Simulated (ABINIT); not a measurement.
ZnSe (Stilleite), treated twice.

```cif
data_structure
_symmetry_space_group_name_H-M 'P 1'
_symmetry_Int_Tables_number 1
_cell_length_a 4.0076
_cell_length_b 4.0076
_cell_length_c 4.0076
_cell_angle_alpha 60.000
_cell_angle_beta 60.000
_cell_angle_gamma 60.000
_cell_volume 45.51
loop_
_atom_site_label
_atom_site_type_symbol
_atom_site_fract_x
_atom_site_fract_y
_atom_site_fract_z
_atom_site_occupancy
Zn1 Zn 0.00000 0.00000 0.00000 1
Se2 Se 0.25000 0.25000 0.25000 1
```

The cell and positions come from the Crystallography Open Database and are kept as given unless a step says otherwise.

The first (ABINIT, G0W0 on PBE, norm-conserving files, 4×4×4 mesh, 64 bands, screening to 106.1 eV, Godby-Needs plasmon pole) moved the gap on the mesh from 1.29 eV to 2.01 eV.

**Question.** What gap does the second give (ABINIT, evGW0 on PBE, norm-conserving files, 4×4×4 mesh, 64 bands, screening to 106.1 eV, Godby-Needs plasmon pole, carried to self-consistency)?

2.13 eV, that is +0.12 eV from the first. Updating the levels in G widens the gap a little.

The 4×4×4 mesh is coarse for this cell, which bears on the long-range parts of exchange and screening.

The many-body steps are scalar-relativistic: spin-orbit coupling is not in them.

Wall times in the study that this comes from, which may hold more runs than are used here (ABINIT, PBE, ZnSe, 2 atoms, cutoff 48 Ha), all on 4 MPI ranks of Arm Neoverse V2, shared host:

| run | k-mesh | bands | screening cutoff | frequencies | runs | wall time |
| --- | --- | --- | --- | --- | --- | --- |
| SCF | 6×6×6 | – | – | – | 1 | 21 s |
| states at fixed density | 4×4×4 | 70 | – | – | 1 | 11 s |
| screening | 4×4×4 | 64 | 3.9 Ha | plasmon pole | 1 | 18 s |
| G0W0 self-energy | 4×4×4 | 64 | 3.9 Ha | plasmon pole | 1 | 3.5 s |
| evGW0 self-energy, one cycle | 4×4×4 | 64 | 3.9 Ha | plasmon pole | 3 | 58 to 61 s each |

Each time is that of one step. Some steps read the files of earlier runs, which need not all be listed here.

[Paths, hosts, dates, memory and timing lines, banners, echoed tables and standing remarks are left out of the program output.]

[Logs are printed without paths, hosts, clocks, repeated set-up lines and the standing remarks that a program may print on its own settings, such as how far it seeks lower states.]

[Runs of the session that timed out or met a known fault of the program may be left out.]

[Hosts, paths, dates, database ids (printed as entryN), source tags and the programs' standing remarks are cut or masked in the printed files.]

[G0W0 gaps are taken among the corrected bands and points alone; a level outside them can change the order at an edge.]

[Where the unnamed code stands beside ABINIT at settings called matched, ABINIT's density can come from a denser mesh and the files from another edition; pairs whose starting gaps differed by over 0.03 eV were left out, so agreement reads better than it is.]
